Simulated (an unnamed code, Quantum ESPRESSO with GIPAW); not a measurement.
# Working through the 27Al shielding tensor of AlN

A GIPAW calculation (PBE, plane-wave PAW, Quantum ESPRESSO with GIPAW in a patched development version; no macroscopic shape term) gives this shielding tensor, in ppm and Cartesian axes, for one Al site of AlN (atom 1; AlN4; site symmetry 3m):

```
    448.78        0.00        0.00
      0.00      448.78        0.00
      0.00        0.00      431.96
```

The cell is the P6_3mc form of a database entry, atoms relaxed, static and at 0 K.

**Task.** Find the isotropic shielding, the principal values, span and skew, and the reduced anisotropy and asymmetry.

1. The isotropic value is a third of the trace: (448.78 + 448.78 + 431.96) / 3 = 443.2 ppm.

2. Line positions depend to first order on the symmetric part alone, (σ + σᵀ)/2, which here differs from the tensor by rounding at most. Less the isotropic value it is

```
      5.61        0.00        0.00
      0.00        5.61        0.00
      0.00        0.00      -11.21
```

3. For this traceless matrix D, let p = tr(D²)/6 = 31.43 and q = det(D)/2 = -176.2. With φ = arccos(q / p^(3/2)) / 3 = 60.00°, the eigenvalues are 2√p cos(φ + 120°·m): 5.6, 5.6 and -11.2. So σ11 = 432.0, σ22 = 448.8 and σ33 = 448.8 ppm.

4. Span Ω = σ33 − σ11 = 16.8 ppm. Skew κ = 3(σ_iso − σ22)/Ω = -1.00.

5. In the Haeberlen order, zz is the value farthest from σ_iso (432.0), yy the nearest (448.8). The reduced anisotropy is σ_zz − σ_iso = -11.2 ppm and η = (σ_yy − σ_xx)/(σ_zz − σ_iso) = 0.00. η = 0 and κ = ±1 follow from the axis through the site.

6. From the shielding alone, a static powder pattern of a rigid site is 16.8 ppm wide, with its peak 0.0 ppm from the most shielded edge; the quadrupolar coupling of this nucleus reshapes it and can swamp it.

Measured cost of this study's runs, whether or not they are used above (PBE, AlN, 4 atoms, k-mesh 8×8×4, cutoff 55 Ry), all on 4 MPI ranks of Arm Neoverse V2, shared host:

| program | run | wall time |
| --- | --- | --- |
| Quantum ESPRESSO's pw.x | SCF | 7.3 s |
| Quantum ESPRESSO's gipaw.x | NMR shieldings | 42 s |

Each time is that of one step. Some steps read the files of earlier runs, which need not all be listed here.

[Banner, clock, file and message-heading lines were taken out of the pw.x and gipaw.x logs.]

[Logs are printed without paths, hosts, clocks, repeated set-up lines and the standing remarks that a program may print on its own settings, such as how far it seeks lower states.]

[Hosts, paths, dates, database ids (printed as entryN), source tags and the programs' standing remarks are cut or masked in the printed files.]

[This study's Quantum ESPRESSO runs used a patched development version (8.0dev).]
